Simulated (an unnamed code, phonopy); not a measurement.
# Quasi-harmonic thermodynamics of Ge (Germanium, Fd-3m)

Wanted: α(T), C_P(T) and B(T) of Germanium in the quasi-harmonic approximation.

Measurements to reproduce:
- volume expansion coefficient 16.2 1e-6/K, heat capacity C_P per formula unit 23.3 J/mol/K and bulk modulus 78 GPa near room temperature (given in “High-Throughput Prediction of Finite-Temperature Properties using the Quasi-Harmonic Approximation”, 2016, arXiv:1603.06924)

Program: the unnamed code. Level of theory: DFT PBEsol, scalar-relativistic, plane waves, PAW. Results are calculated unless marked as measured.

This is a report of a sequence of runs, with most program output left out.

### Step 1. The starting structure

Symmetry: Fd-3m, No. 227, cubic system. The conventional cell has a = 5.658 Å, b = 5.658 Å, c = 5.658 Å, α = 90.00°, β = 90.00°, γ = 90.00°. Nearest to Ge lie 4 Ge at 2.45 Å.

### Step 2. A first coarse run

A cheap single point shows whether the cell is a metal or an insulator and how far it is from rest; that sets the k-mesh and the occupations of what follows.

input.yaml

```yaml
crystal:
  lattice:
    - [0.0, 2.82891, 2.82891]
    - [2.82891, 0.0, 2.82891]
    - [2.82891, 2.82891, 0.0]
  atoms:
    - { symbol: Ge, position: [0.0, 0.0, 0.0] }
    - { symbol: Ge, position: [0.25, 0.25, 0.25] }
kpoints:
  mp_grid: { grid: [6, 6, 6] }
hamiltonian:
  xc: pbesol
scf:
  occupations: { method: gaussian, width: 0.1 }
  lower_state_search: "off"
output:
  forces: true
  stress: true
  eigenvalues: true
```

On the command line:

```bash
$ dft run input.yaml --threads 8 --pin off --max-ram 16384MiB --backend cpu --events-out ev --progress --plain --runs-dir out
```

The job ended after 0.35 s (8 threads of Arm Neoverse V1, shared host; peak memory 0.3 GiB).

Numbers from this step:

| Item | Value |
| --- | --- |
| pressure | 0.7185 GPa |
| volume per atom | 22.64 Å³/atom |
| gap on the k-mesh | 0 eV |

The start is under 0.72 GPa at this level and looks like a metal on this mesh.

### Step 3. Relaxation

The vibrations must be taken about the equilibrium of this functional, not about the starting cell, so the structure is relaxed.

input.yaml: that of step 2 with these lines changed.

```diff
@@ -9,3 +9,3 @@
 kpoints:
-  mp_grid: { grid: [6, 6, 6] }
+  mp_grid: { grid: [14, 14, 14] }
 hamiltonian:
@@ -19 +19,6 @@
   eigenvalues: true
+relax:
+  adjacent_minimum: "off"
+  f_tol: 0.005
+  max_steps: 80
+  cell: { stress_tol: 0.05 }
```

It took 2.9 s on 8 threads; peak memory 0.43 GiB; 19 s of CPU time.

The steps of the relaxation:

| step | energy less that of the first step (eV) | largest force component (eV/Å) | pressure (GPa) | volume (Å³) |
| --- | --- | --- | --- | --- |
| 1 | 0.0000 | 0.0000 | 0.65 | 45.28 |
| 2 | -0.0008 | 0.0000 | 0.12 | 45.63 |
| 3 | -0.0008 | 0.0000 | 0.00 | 45.71 |
| 4* | -0.0009 | 0.0000 | 0.00 | 45.71 |

Relaxation steps marked * repeat the geometry before them on a plane-wave basis chosen anew for their cell, so energy and pressure can jump there.

Forces are held to the 48 operations that the run works with; a distortion that breaks them can't arise in this run.

| conventional cell, symmetrised | before | after | change |
| --- | --- | --- | --- |
| a (Å) | 5.658 | 5.676 | +0.3 % |
| b (Å) | 5.658 | 5.676 | +0.3 % |
| c (Å) | 5.658 | 5.676 | +0.3 % |
| volume (Å³/atom) | 22.64 | 22.86 | +1.0 % |

The relaxed structure:

```
Ge
1.0
     0.00000    2.83788    2.83788
     2.83788    0.00000    2.83788
     2.83788    2.83788    0.00000
Ge
2
Direct
  0.00000 0.00000 0.00000
  0.25000 0.25000 0.25000
```

This step gave:

```yaml
pressure: 0.002386 GPa
volume_per_atom: 22.86 Å³/atom
```

The relaxation ends with a pressure of 0.00 GPa.

### Step 4. Relaxing to small residual forces and stress

The relaxation is repeated with tighter thresholds on force and stress, since phonons are sensitive to what is left; a change of mesh or smearing in the input moves the cell too.

input.yaml

```yaml
crystal:
  lattice:
    - [0.0, 2.8378824038, 2.8378824038]
    - [2.8378824038, 0.0, 2.8378824038]
    - [2.8378824038, 2.8378824038, 0.0]
  atoms:
    - { symbol: Ge, position: [0.0, 0.0, 0.0] }
    - { symbol: Ge, position: [0.25, 0.25, 0.25] }
kpoints:
  mp_grid: { grid: [16, 16, 16] }
hamiltonian:
  xc: pbesol
scf:
  occupations: { method: methfessel_paxton, width: 0.2 }
  lower_state_search: "off"
output:
  forces: true
  stress: true
  eigenvalues: true
relax:
  adjacent_minimum: "off"
  f_tol: 0.001
  max_steps: 60
  cell: { stress_tol: 0.01 }
```

The job ended after 2.3 s (8 threads; peak memory 0.45 GiB).

Little changed from the start: no atom moved by 0.005 Å and no cell edge by 0.1 %.

This step gave:

| Property | Result |
| --- | --- |
| pressure | 0.001876 GPa |

The residual pressure is 0.0019 GPa, small enough for phonons.

### Step 5. The quasi-harmonic study, cutoff 487.2 eV, k-mesh 16×16×16

Thermal expansion follows from how the free energy of the vibrations (and of the electrons in a metal) changes with strain, so the program makes strained cells, their phonons and a fit in one run.

input.yaml, the sections that differ from step 4:

```yaml
output:
  eigenvalues: true
phonons:
  method: dfpt
  qmesh: [2, 2, 2]
  temperatures: { t_max: 1200.0, t_step: 50 }
  thermal_expansion: {}
# crystal, kpoints, hamiltonian, scf: as in step 4
# relax: removed
```

It took 5.4 min on 8 threads; peak memory 2.7 GiB; 39 min of CPU time.

This step gave:

```yaml
pressure: 0.003152 GPa
volume_expansion_coefficient_at_298_k: 14.51 1e-6/K
c_p_at_298_k: 23.13 J/mol-atom/K
entropy_at_298_k: 33.03 J/mol-atom/K
isothermal_bulk_modulus_at_298_k: 63.96 GPa
grueneisen_parameter_at_298_k: 0.5566
volume_at_298_k: 22.99 Å³/atom
principal_linear_expansion_coefficients_at_298_k: 4.835, 4.835, 4.835 1e-6/K
```

Strained cells of the study; zero-point energy where phonons were solved; the pressures are stresses at a fixed cutoff and can carry an offset from the finite basis. Expansion cells, by row:

| cell | \|a\| (Å) | \|b\| (Å) | \|c\| (Å) | V (Å³/atom) | E - E_lowest (meV/atom) | pressure, compression positive (GPa) | gap (eV) | zero-point energy (meV/atom) |
| --- | --- | --- | --- | --- | --- | --- | --- | --- |
| 1 | 4.013 | 4.013 | 4.013 | 22.86 | 0 | -0.019 | 1.78e-15 | - |
| 2 | 4.045 | 4.045 | 4.045 | 23.41 | 2.669 | -1.537 | 7.11e-15 | - |
| 3 | 3.982 | 3.982 | 3.982 | 22.32 | 2.807 | 1.678 | 0.114 | - |
| 4 | 4.014 | 4.014 | 4.014 | 22.86 | 0 | -0.039 | 1.78e-15 | 34.47 |
| 5 | 4.034 | 4.034 | 4.034 | 23.21 | 1.094 | -1.009 | 1.78e-15 | 33.93 |
| 6 | 4.027 | 4.027 | 4.027 | 23.09 | 0.473 | -0.677 | 1.78e-15 | 34.12 |
| 7 | 4.04 | 4.04 | 4.04 | 23.31 | 1.826 | -1.286 | 1.78e-15 | 33.76 |
| 8 | 4.053 | 4.053 | 4.053 | 23.54 | 4.039 | -1.866 | 8.88e-15 | 33.41 |
| 9 | 3.974 | 3.974 | 3.974 | 22.19 | 4.33 | 2.114 | 0.1665 | - |
| 10 | 3.994 | 3.994 | 3.994 | 22.52 | 1.05 | 0.999 | 0.02959 | - |
| 11 | 4.073 | 4.073 | 4.073 | 23.88 | 8.914 | -2.684 | - | - |

Quasi-harmonic; a, b, c are the run's own cell vectors. Expansion, by row:

| T (K) | a (Å) | b (Å) | c (Å) | alpha (deg) | beta (deg) | gamma (deg) | cell volume (Å³/cell) | alpha_a (1e-6/K) | alpha_b (1e-6/K) | alpha_c (1e-6/K) | alpha_V (1e-6/K) | C_P (J/mol-atom/K) | C_V (J/mol-atom/K) | S (J/mol-atom/K) | B_T (GPa) | B_S (GPa) | Grueneisen | extrapolation | fit error (1e-6/K) |
| --- | --- | --- | --- | --- | --- | --- | --- | --- | --- | --- | --- | --- | --- | --- | --- | --- | --- | --- | --- |
| 0 | 4.019 | 4.019 | 4.019 | 60 | 60 | 60 | 45.89 | 0 | 0 | 0 | 0 | 0 | 0 | 0 | 66.32 | 66.32 | - | 0 | 0 |
| 50 | 4.018 | 4.018 | 4.018 | 60 | 60 | 60 | 45.88 | -1.3 | -1.3 | -1.3 | -3.91 | 7.018 | 7.017 | 4.426 | 66.23 | 66.24 | -0.51 | 0 | 0 |
| 100 | 4.018 | 4.018 | 4.018 | 60 | 60 | 60 | 45.88 | 0.87 | 0.87 | 0.87 | 2.62 | 14.34 | 14.34 | 11.65 | 65.93 | 65.93 | 0.167 | 0 | 0 |
| 150 | 4.019 | 4.019 | 4.019 | 60 | 60 | 60 | 45.89 | 2.74 | 2.74 | 2.74 | 8.23 | 18.8 | 18.79 | 18.4 | 65.49 | 65.52 | 0.396 | 0 | 0 |
| 200 | 4.019 | 4.019 | 4.019 | 60 | 60 | 60 | 45.92 | 3.8 | 3.8 | 3.8 | 11.41 | 21.11 | 21.09 | 24.16 | 64.99 | 65.06 | 0.486 | 0 | 0 |
| 250 | 4.02 | 4.02 | 4.02 | 60 | 60 | 60 | 45.94 | 4.43 | 4.43 | 4.43 | 13.3 | 22.39 | 22.35 | 29.02 | 64.47 | 64.58 | 0.531 | 0 | 0.01 |
| 298.1 | 4.021 | 4.021 | 4.021 | 60 | 60 | 60 | 45.98 | 4.83 | 4.83 | 4.83 | 14.5 | 23.13 | 23.07 | 33.03 | 63.96 | 64.11 | 0.557 | 0 | 0.01 |
| 300 | 4.021 | 4.021 | 4.021 | 60 | 60 | 60 | 45.98 | 4.85 | 4.85 | 4.85 | 14.54 | 23.15 | 23.09 | 33.18 | 63.94 | 64.09 | 0.557 | 0 | 0.01 |
| 350 | 4.022 | 4.022 | 4.022 | 60 | 60 | 60 | 46.01 | 5.15 | 5.15 | 5.15 | 15.44 | 23.64 | 23.57 | 36.78 | 63.4 | 63.59 | 0.575 | 0 | 0.01 |
| 400 | 4.023 | 4.023 | 4.023 | 60 | 60 | 60 | 46.05 | 5.38 | 5.38 | 5.38 | 16.14 | 23.98 | 23.89 | 39.96 | 62.85 | 63.09 | 0.589 | 0 | 0.01 |
| 450 | 4.024 | 4.024 | 4.024 | 60 | 60 | 60 | 46.09 | 5.57 | 5.57 | 5.57 | 16.72 | 24.22 | 24.11 | 42.8 | 62.3 | 62.59 | 0.599 | 0 | 0.01 |
| 500 | 4.025 | 4.025 | 4.025 | 60 | 60 | 60 | 46.12 | 5.74 | 5.74 | 5.74 | 17.22 | 24.4 | 24.28 | 45.37 | 61.76 | 62.08 | 0.608 | 0 | 0.01 |
| 550 | 4.027 | 4.027 | 4.027 | 60 | 60 | 60 | 46.16 | 5.89 | 5.89 | 5.89 | 17.68 | 24.55 | 24.4 | 47.7 | 61.21 | 61.57 | 0.616 | 0 | 0.02 |
| 600 | 4.028 | 4.028 | 4.028 | 60 | 60 | 60 | 46.21 | 6.03 | 6.03 | 6.03 | 18.1 | 24.67 | 24.5 | 49.84 | 60.66 | 61.07 | 0.623 | 0 | 0.02 |
| 650 | 4.029 | 4.029 | 4.029 | 60 | 60 | 60 | 46.25 | 6.17 | 6.17 | 6.17 | 18.5 | 24.77 | 24.58 | 51.82 | 60.11 | 60.56 | 0.63 | 0 | 0.02 |
| 700 | 4.03 | 4.03 | 4.03 | 60 | 60 | 60 | 46.29 | 6.29 | 6.29 | 6.29 | 18.88 | 24.85 | 24.65 | 53.66 | 59.55 | 60.05 | 0.636 | 0 | 0.02 |
| 750 | 4.032 | 4.032 | 4.032 | 60 | 60 | 60 | 46.34 | 6.42 | 6.42 | 6.42 | 19.26 | 24.93 | 24.7 | 55.37 | 59 | 59.55 | 0.642 | 0 | 0.01 |
| 800 | 4.033 | 4.033 | 4.033 | 60 | 60 | 60 | 46.38 | 6.54 | 6.54 | 6.54 | 19.63 | 25 | 24.75 | 56.98 | 58.45 | 59.04 | 0.647 | 0 | 0.01 |
| 850 | 4.034 | 4.034 | 4.034 | 60 | 60 | 60 | 46.43 | 6.66 | 6.66 | 6.66 | 19.99 | 25.07 | 24.79 | 58.5 | 57.89 | 58.54 | 0.653 | 0 | 0.01 |
| 900 | 4.036 | 4.036 | 4.036 | 60 | 60 | 60 | 46.47 | 6.79 | 6.79 | 6.79 | 20.36 | 25.13 | 24.83 | 59.94 | 57.34 | 58.03 | 0.658 | 0 | 0.01 |
| 950 | 4.037 | 4.037 | 4.037 | 60 | 60 | 60 | 46.52 | 6.91 | 6.91 | 6.91 | 20.73 | 25.19 | 24.87 | 61.3 | 56.78 | 57.52 | 0.663 | 0 | 0.01 |
| 1000 | 4.038 | 4.038 | 4.038 | 60 | 60 | 60 | 46.57 | 7.03 | 7.03 | 7.03 | 21.1 | 25.25 | 24.9 | 62.59 | 56.23 | 57.02 | 0.668 | 0 | 0.02 |
| 1050 | 4.04 | 4.04 | 4.04 | 60 | 60 | 60 | 46.62 | 7.16 | 7.16 | 7.16 | 21.47 | 25.31 | 24.93 | 63.83 | 55.67 | 56.51 | 0.673 | 0 | 0.02 |
| 1100 | 4.041 | 4.041 | 4.041 | 60 | 60 | 60 | 46.67 | 7.28 | 7.28 | 7.28 | 21.85 | 25.37 | 24.96 | 65 | 55.11 | 56.01 | 0.678 | 0 | 0.03 |
| 1150 | 4.043 | 4.043 | 4.043 | 60 | 60 | 60 | 46.72 | 7.41 | 7.41 | 7.41 | 22.23 | 25.43 | 25 | 66.13 | 54.55 | 55.5 | 0.683 | 0 | 0.04 |
| 1200 | 4.044 | 4.044 | 4.044 | 60 | 60 | 60 | 46.77 | 7.54 | 7.54 | 7.54 | 22.62 | 25.49 | 25.03 | 67.22 | 53.99 | 55 | 0.687 | 0 | 0.06 |

Table of expansion coefficient by temperature; values in 1e-6/K:

| temperature (K) | volume | principal 1 |
| --- | --- | --- |
| 0 | 0 | 0 |
| 50 | -3.91 | -1.3 |
| 100 | 2.62 | 0.87 |
| 200 | 11.4 | 3.8 |
| 250 | 13.3 | 4.43 |
| 298 | 14.5 | 4.83 |
| 300 | 14.5 | 4.85 |
| 350 | 15.4 | 5.15 |
| 450 | 16.7 | 5.57 |
| 500 | 17.2 | 5.74 |
| 550 | 17.7 | 5.89 |
| 600 | 18.1 | 6.03 |
| 650 | 18.5 | 6.17 |
| 700 | 18.9 | 6.29 |
| 800 | 19.6 | 6.54 |
| 850 | 20.0 | 6.66 |
| 900 | 20.4 | 6.79 |
| 950 | 20.7 | 6.91 |
| 1000 | 21.1 | 7.03 |
| 1100 | 21.9 | 7.28 |
| 1150 | 22.2 | 7.41 |
| 1200 | 22.6 | 7.54 |

At 298 K the volume expansion is 14.5 × 10⁻⁶/K and B_T is 64.0 GPa. The q-mesh is coarse, so this is a first estimate. The program raised the cutoff to 487.2 eV by itself: with no cutoff typed, the study takes about 1.16 times the default for its relaxations and scales it with the volume for the phonons.

### Step 6. Free-energy fit

This step: DFT PBEsol, scalar-relativistic, plane waves, PAW (phonopy 4.10.0).

This step gave:

```
volume expansion coefficient at 300 K : 14.55 1e-6/K
isothermal bulk modulus at 300 K      : 63.72 GPa
C_P at 300 K                          : 23.22 J/mol-atom/K
Grüneisen parameter at 300 K          : 0.556
```

Energy (each curve on its own zero) against volume; values in meV/atom:

| volume (Å³/atom) | static | F at 0 K | F at 300 K | F at 1200 K |
| --- | --- | --- | --- | --- |
| 22.862 | 0 | 0.53 | 0.82 | 2.92 |
| 23.085 | 0.47 | 0.65 | 0.76 | 1.52 |
| 23.207 | 1.09 | 1.08 | 1.09 | 1.09 |
| 23.311 | 1.83 | 1.65 | 1.56 | 0.89 |
| 23.539 | 4.04 | 3.51 | 3.19 | 1.01 |

Phonopy-qha, vinet fit of F(V) at each temperature. Qha vinet, by row:

| T (K) | fitted volume (Å³/atom) | alpha_V (1e-6/K) | B_T (GPa) | C_P (J/mol-atom/K) | Grueneisen |
| --- | --- | --- | --- | --- | --- |
| 100 | 22.94 | 2.41 | 65.61 | 14.15 | 0.1523 |
| 150 | 22.95 | 7.9 | 65.2 | 18.79 | 0.3786 |
| 200 | 22.96 | 11.27 | 64.73 | 21.18 | 0.4782 |
| 250 | 22.97 | 13.26 | 64.23 | 22.46 | 0.5273 |
| 300 | 22.99 | 14.55 | 63.72 | 23.22 | 0.5558 |
| 350 | 23.01 | 15.46 | 63.2 | 23.7 | 0.5747 |
| 400 | 23.02 | 16.17 | 62.68 | 24.03 | 0.5886 |
| 450 | 23.04 | 16.75 | 62.16 | 24.26 | 0.5997 |
| 500 | 23.06 | 17.25 | 61.63 | 24.44 | 0.6089 |
| 550 | 23.08 | 17.7 | 61.11 | 24.58 | 0.6171 |
| 600 | 23.1 | 18.12 | 60.58 | 24.69 | 0.6244 |
| 650 | 23.12 | 18.51 | 60.05 | 24.79 | 0.6312 |
| 700 | 23.15 | 18.89 | 59.53 | 24.87 | 0.6376 |
| 750 | 23.17 | 19.26 | 59 | 24.95 | 0.6437 |
| 800 | 23.19 | 19.62 | 58.47 | 25.02 | 0.6496 |
| 850 | 23.21 | 19.98 | 57.95 | 25.08 | 0.6553 |
| 900 | 23.24 | 20.34 | 57.42 | 25.14 | 0.6609 |
| 950 | 23.26 | 20.7 | 56.89 | 25.2 | 0.6664 |
| 1000 | 23.29 | 21.05 | 56.37 | 25.26 | 0.6719 |

Table of volume expansion coefficient by temperature; values in 1e-6/K:

| temperature (K) | phonopy-qha, Vinet | unnamed code's own study |
| --- | --- | --- |
| 100 | 2.41 | 2.62 |
| 150 | 7.9 | 8.23 |
| 200 | 11.3 | 11.4 |
| 250 | 13.3 | 13.3 |
| 300 | 14.6 | 14.5 |
| 350 | 15.5 | 15.4 |
| 400 | 16.2 | 16.1 |
| 450 | 16.8 | 16.7 |
| 500 | 17.2 | 17.2 |
| 550 | 17.7 | 17.7 |
| 600 | 18.1 | 18.1 |
| 650 | 18.5 | 18.5 |
| 700 | 18.9 | 18.9 |
| 750 | 19.3 | 19.3 |
| 800 | 19.6 | 19.6 |
| 850 | 20.0 | 20.0 |
| 900 | 20.3 | 20.4 |
| 950 | 20.7 | 20.7 |
| 1000 | 21.1 | 21.1 |

The fit gives a volume expansion of 14.6 × 10⁻⁶/K at 300 K, against 14.5 at 298 K from the study itself, whose static fit uses more cells.

(Part 1 of 2 ends here.)

[Logs are printed without paths, hosts, clocks, repeated set-up lines and the standing remarks that a program may print on its own settings, such as how far it seeks lower states.]

[Hosts, paths, dates, database ids (printed as entryN), source tags and the programs' standing remarks are cut or masked in the printed files.]

[A step with changed settings may run another functional than the one named; its input shows which.]

[Pressures of single members of a volume series are the stress at the run's cutoff; with an incomplete basis they can lie off −dE/dV of the same runs, and they are not shown converged.]
